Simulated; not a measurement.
# ZnO (P6_3mc): P_O, q = +1, part 2 of 2

Wanted: the geometry of P_O at charge +1 in ZnO (P6_3mc), and the states that it brings. We take a cell of 72 host atoms with 1 O taken out and 1 P put in.

Plane-wave PAW DFT, r2SCAN; relaxation and single points of a defect supercell at fixed charge in a uniform background.

So far: Starting point; Geometry, r2SCAN.

## Step 3: Levels and charges at this geometry

Level of this step: plane-wave PAW DFT, r2SCAN; single point of a charged defect supercell on the structure relaxed with r2SCAN; PAW set soft_1.

The relaxed structure is kept and the sampling changed to a 2×2×2 shifted mesh. This run also reports how far each state near the gap is spread, and the spin density at the nuclei.

The sampling is now a 2×2×2 shifted mesh.

qp1_M2.point/input.yaml reads:

```yaml
crystal:
  checkpoint: "../qp1_M2.relax.run"
  host: checkpoint
total_charge: 1
basis:
  ecutwfc: 500
  xc_grid: 2
hamiltonian:
  xc: r2scan
  pseudopotentials: { kind: paw, paw: { folder: soft_1 } }
kpoints:
  mp_grid: { grid: [2, 2, 2], shift: [0.5, 0.5, 0.5] }
magnetization:
  spin_polarized: true
  initial_magnetization: 2
  spin_locking: { lock_magnetization: hard }
scf:
  occupations: { method: fermi_dirac, width: 0.01 }
  max_iter: 60
output:
  forces: true
  eigenvalues: true
  charged_corrections:
    epsilon: [5.3, 5.3, 5.34]
    static_epsilon: [10.07, 10.07, 10.93]
    defect_position: [0.555556, 0.444444, 0.439946]
  eigenstates: { localisation: true }
  populations: true
  efg: {}
checkpoint:
  read: "../qp1_M2.relax.run"
  write: "../qp1_M2.point.run"
  compress: false
  write_wavefunctions: false
  write_every: 100000
```

Run with:

```
$ dft run input.yaml --threads 8 --pin off --max-ram 15073MiB --backend cpu --events-out ev --progress --plain --runs-dir out
```

Numbers of over 12 decimals in the logs are rounded to 6 here.

Log:

```text
[...]
crystal.checkpoint: the structure is that of <dir>, a `relax` run, at its step 7: its result, under r2scan at a charge of 1 e; 72 atoms read, 0 with a starting moment; crystal.structure_sha256 for this input is
[...]
Crystal: 72 atoms, lattice volume = 850.248 Å³
Basis set: ecut = 500 eV, 21561 PW (Γ), exchange–correlation on 144×144×160 points (8 copies of the dense FFT grid, shifted against one another)
Bands: 396, of which v1, the nominal top of the filled ones, is band 323 counted from 1 (322 counted from 0)
Symmetry: 1 space group operations
[...]
k-points: 4 of 8 (time reversal used)
[...]
Stability of the state it starts from, as read at its close in the collinear treatment: not read, because the mixer in use, unlike msr1, does not test its closes by its own steps (another_mixer); its run was given moments
Starting moments: Σ|m| = 2 μB on 72 of 72 sites; this step starts from the density that it was given
[...]
SCF iter  16: F=-140413.040799 eV  HF=-140413.040799 eV  |F-HF|=1.00e-8  |Δ(HF+E_count)|=   3.73e-9  Δρ=7.85e-7 (↑7.31e-7 ↓7.85e-7)  dr2=1.46e-8  dr2_τ=1.01e-10  dr2_m=3.85e-10  M=2.000 μB ∫|m|=2.190 μB  ethr=9.14e-12  ⟨swp⟩=4.4  Hψ=10395  notcnv=0
SCF 1 converged in 16 iterations: F = -140413.040799 eV  dr2 = 1.46e-8
[...]
this state was not tested for a lower state beside it, because the mixer in use, unlike msr1, does not test its closes by its own steps (another_mixer; see scf.mixing.algorithm and scf.lower_state_search)
SCF converged after 16 iterations
Magnetization: 2.0000 μB (324.0000 up, 322.0000 down)
Absolute magnetization: 2.1997 μB (∫|ρ↑−ρ↓|, with the PAW one-centre terms)
[...]
Per-site moments (μB) at R_I (Å): [(0.000743669, 0.810184), (0.000692214, 0.810360), (0.023462, 0.795797), [... 69 left out ...]
Free energy (F): -140413.040799 eV
[...]
Internal energy: -140413.040798 eV  (E = F + TS)
E sigma→0 (E₀):  -140413.040799 eV
Entropy (-TS):   -0.000001 eV (-0.000 meV/atom)
Fermi energy:    7.569805 (↑ 8.230487, ↓ 7.569805) eV
[...]
--- Forces (eV/Å), atoms counted from 1 ---
  atom   1  Zn     0.03992286     0.04403472    -0.07421708
  atom   2  Zn     0.01630544     0.00022331     0.00284272
  [... 8 atoms left out ...]
  atom  11  O      0.02680142    -0.02216778    -0.01056898
  [... 15 atoms left out ...]
  atom  27  O     -0.03072187     0.01780328     0.01498404
  [... 2 atoms left out ...]
  atom  30  Zn     0.08323125    -0.14442196     0.02374693
  [... 1 atom left out ...]
  atom  32  O     -0.00594978     0.02040961    -0.09715210
  atom  33  Zn    -0.02580072    -0.07300156     0.13665347
  [... 1 atom left out ...]
  atom  35  P     -0.02972334     0.06657870    -0.13063191
  [... 1 atom left out ...]
  atom  37  Zn    -0.01440934     0.05972721    -0.00448886
  atom  38  Zn     0.09662918     0.01477802     0.02610801
  [... 20 atoms left out ...]
  atom  59  O     -0.06461126     0.01755937    -0.00840928
  [... 2 atoms left out ...]
  atom  62  Zn     0.01391305    -0.02116353     0.12122259
  [... 10 atoms left out ...]
  max |Σ_I F_I| component: 1.11e-2 eV/Å
--- PAW observables at the nuclei: V_zz in 10²¹ V/m², potentials from the cell's mean, atoms counted from 1 ---
  [... 20 lines on atoms farther from the defect left out ...]
  atom  11  O  V_zz =    -1.397931   η = 0.8967   by run symmetry: allowed
            electrostatic potential = -623.809026 V   contact ρ = 2155.659463 e/Å³   contact ρ_s (e/Å³): all electrons +0.216976, valence +0.346563
  [... 30 lines on atoms farther from the defect left out ...]
  atom  27  O  V_zz =    +1.074593   η = 0.4644   by run symmetry: allowed
[...]
atom  30  Zn V_zz =    +5.474605   η = 0.4687   by run symmetry: allowed
[...]
atom  32  O  V_zz =    -0.866788   η = 0.5777   by run symmetry: allowed
[...]
atom  33  Zn V_zz =   +10.166529   η = 0.1686   by run symmetry: allowed
[...]
atom  35  P  V_zz =   -13.731035   η = 0.0327   by run symmetry: allowed
[...]
atom  37  Zn V_zz =    +1.269917   η = 0.7338   by run symmetry: allowed
[...]
atom  38  Zn V_zz =   +10.267612   η = 0.0549   by run symmetry: allowed
[...]
atom  59  O  V_zz =    -1.077288   η = 0.6888   by run symmetry: allowed
[...]
atom  62  Zn V_zz =    +3.580588   η = 0.7177   by run symmetry: allowed
[...]
F Makov-Payne    = n/a  (the rows are of the electrons' constant alone; dft place-levels tells what screens the charge)
[...]
--- Band table (eV; the first three rows and the last of 8) ---
[...]
[... further k-points left out ...]
--- Löwdin populations: 72 sites ---
  site symbol       q [e]    m [muB]
     0     Zn     10.5095    -0.0001
     1     Zn     10.5122     0.0003
  [... 8 atoms left out ...]
    10      O      7.2798     0.0756
  [... 15 atoms left out ...]
    26      O      7.2922     0.0518
  [... 2 atoms left out ...]
    29     Zn     10.5344     0.0184
  [... 1 atom left out ...]
    31      O      7.2843     0.0666
    32     Zn     10.5228     0.0193
  [... 1 atom left out ...]
    34      P      5.9227     1.2020
  [... 1 atom left out ...]
    36     Zn     10.5125    -0.0011
    37     Zn     10.5260     0.0229
  [... 20 atoms left out ...]
    58      O      7.2862     0.0650
  [... 2 atoms left out ...]
    61     Zn     10.5399     0.0128
  [... 10 atoms left out ...]
  spilling = 0.009172 (of n_electrons = 646.000000)
```

Run time: 6 min. Hardware: 8 threads of Arm Neoverse V1, shared host; peak memory 10 GiB.

The column dr2 measures how far the density is from self-consistency, as an energy; F and HF (Harris–Foulkes) agree once it is small.

Under r2SCAN at a 2×2×2 shifted mesh the largest force component on this structure is 0.14 eV/Å, so it isn't at rest in these settings.

From eigenstates.tsv, first k-point; energies on the run's zero. The participation number counts the atoms that a state is spread over, of 72; bands count from 0.

| spin | band | energy (eV) | occupation | participation | largest share on | share |
| --- | --- | --- | --- | --- | --- | --- |
| down | 316 | 6.613 | 1.00 | 57.7 | O15 | 0.04 |
| down | 317 | 6.647 | 1.00 | 52.8 | O31 | 0.04 |
| down | 318 | 6.651 | 1.00 | 50.0 | O63 | 0.04 |
| down | 319 | 6.785 | 1.00 | 53.4 | O20 | 0.03 |
| down | 320 | 6.856 | 1.00 | 50.6 | O23 | 0.04 |
| down | 321 | 7.189 | 1.00 | 7.4 | P35 | 0.33 |
| down | 322 | 7.704 | 0.00 | 5.8 | P35 | 0.38 |
| down | 323 | 7.782 | 0.00 | 5.8 | P35 | 0.38 |
| down | 324 | 9.824 | 0.00 | 70.8 | O48 | 0.02 |
| down | 325 | 10.647 | 0.00 | 59.7 | O48 | 0.03 |
| down | 326 | 10.752 | 0.00 | 56.8 | O39 | 0.03 |
| up | 318 | 6.629 | 1.00 | 45.1 | O12 | 0.04 |
| up | 319 | 6.720 | 1.00 | 50.8 | P35 | 0.06 |
| up | 320 | 6.793 | 1.00 | 43.7 | P35 | 0.08 |
| up | 321 | 6.871 | 1.00 | 29.3 | P35 | 0.14 |
| up | 322 | 6.935 | 1.00 | 21.6 | P35 | 0.18 |
| up | 323 | 7.030 | 1.00 | 10.0 | P35 | 0.28 |
| up | 324 | 9.800 | 0.00 | 70.9 | O48 | 0.02 |
| up | 325 | 10.608 | 0.00 | 59.6 | O48 | 0.03 |
| up | 326 | 10.710 | 0.00 | 57.1 | O39 | 0.03 |
| up | 327 | 10.955 | 0.00 | 67.5 | Zn18 | 0.02 |
| up | 328 | 11.504 | 0.00 | 58.4 | O52 | 0.03 |

Under r2SCAN at the first k-point of a 2×2×2 shifted mesh, the highest filled state is spin down, spread over 7 of 72 atoms, and the lowest empty one, 0.52 eV above it, is spin down, spread over 6 of 72 atoms.

Valence electrons by atom (Löwdin), nearest atoms first, with the excess over far atoms of the same element, which can also hold differences between inequivalent host sites (the log counts sites from 0):

| atom | distance from the centre (Å) | electrons | excess |
| --- | --- | --- | --- |
| P35 | 0.05 | 5.923 | - |
| Zn30 | 2.22 | 10.534 | 0.022 |
| Zn62 | 2.22 | 10.540 | 0.027 |
| Zn38 | 2.32 | 10.526 | 0.013 |
| Zn33 | 2.39 | 10.523 | 0.010 |
| Zn37 | 3.21 | 10.513 | 0.000 |
| O59 | 3.24 | 7.286 | -0.025 |
| O27 | 3.26 | 7.292 | -0.019 |

The largest moments in the atoms' spheres: P35 0.50, O60 0.07, O11 0.07, O36 0.07, O32 0.06, O59 0.06 μB.

Contact couplings A = (2/3) μ0 ge μB gN μN ρs / (2S h), for each element's most abundant magnetic isotope:

| atom | isotope | distance from the centre (Å) | contact spin density (e/Å³) | A (MHz) |
| --- | --- | --- | --- | --- |
| P35 | 31P | 0.05 | 1.04 | 139.9 |
| Zn33 | 67Zn | 2.39 | -0.737 | -15.3 |
| Zn62 | 67Zn | 2.22 | -0.488 | -10.1 |
| O11 | 17O | 3.27 | 0.217 | -9.7 |
| O59 | 17O | 3.24 | 0.210 | -9.4 |
| O32 | 17O | 3.26 | 0.198 | -8.9 |
| O60 | 17O | 3.27 | 0.192 | -8.6 |
| O36 | 17O | 3.27 | 0.190 | -8.5 |
| Zn38 | 67Zn | 2.32 | -0.411 | -8.5 |
| O27 | 17O | 3.26 | 0.154 | -6.9 |

From the caveats of place-levels on the r2SCAN run of this state at a 2×2×2 shifted mesh, each cut to its opening words:

- charge +1 (2 μB): its displacements don't fall off away from the defect: farther atoms stand 0.024 Å off the host's places
- charge +1 (2 μB): flagged: stability check not made

## Step 4: Summary of results

| Quantity | Value |
| --- | --- |
| charge | +1 |
| total moment | 2.00 μB, locked in the input |
| energy gained in the first finished relaxation of this state as set up | 3.05 eV, from the randomly displaced start |
| largest displacement from the ideal sites | 0.41 Å |
| neighbours of P35 | Zn 2.25, Zn 2.25, Zn 2.31, Zn 2.34, O 3.22, O 3.24, O 3.25, O 3.26, O 3.26, Zn 3.26, O 3.28, O 3.29 Å |
| correction by place-levels, image charge and alignment (r2SCAN) | 0.32 eV |
| move of P35 off its site | 0.06 Å |
| highest filled state at the first k-point | spin down, spread over 7 of 72 atoms |
| lowest empty state at the first k-point | 0.52 eV above it, spin down, spread over 6 of 72 atoms |
| largest moment in an atom's sphere | 0.50 μB on P35 |
| largest contact hyperfine coupling | 140 MHz (31P, P35) |

In words: At charge +1 the cell relaxes by 3.05 eV from its start (a figure that depends in part on that start) in its first finished relaxation; after the last one (r2SCAN) atoms stand up to 0.41 Å from the ideal sites; at the first k-point the highest filled state is spread over 7 of 72 atoms and the lowest empty one lies 0.52 eV above it. place-levels (r2SCAN) holds charge +1 at 2 μB (lowest) and 0 μB (0.30 eV over the lowest), and puts (+1/0) at 0.34 eV above the valence top, with a gap of 1.23 eV. The energy fell by 3.055 eV from the randomly displaced start; against the sites as typed, Zn33 ends farthest off, by 0.41 Å, once the mean shift is taken out. Against a neutral run at the same places, place-levels reads the difference in charge as narrow (1.46 Å where it is widest against the cell, wide from 1.81 Å); the carrier so read can be that of either run. What this leaves open: r2SCAN makes the gap too small and tends to spread out bound carriers; force components of up to 0.14 eV/Å remain in a run at the final settings.

[Logs are printed without paths, hosts, clocks, repeated set-up lines and the standing remarks that a program may print on its own settings, such as how far it seeks lower states.]

[Hosts, paths, dates, database ids (printed as entryN), source tags and the programs' standing remarks are cut or masked in the printed files.]

[A defect's name tells the site on which it was built; relaxed atoms can leave that site.]

[For some hosts the program warned that the k-mesh of the response run may be too coarse for force constants and the static dielectric constant; such warnings are not shown here.]
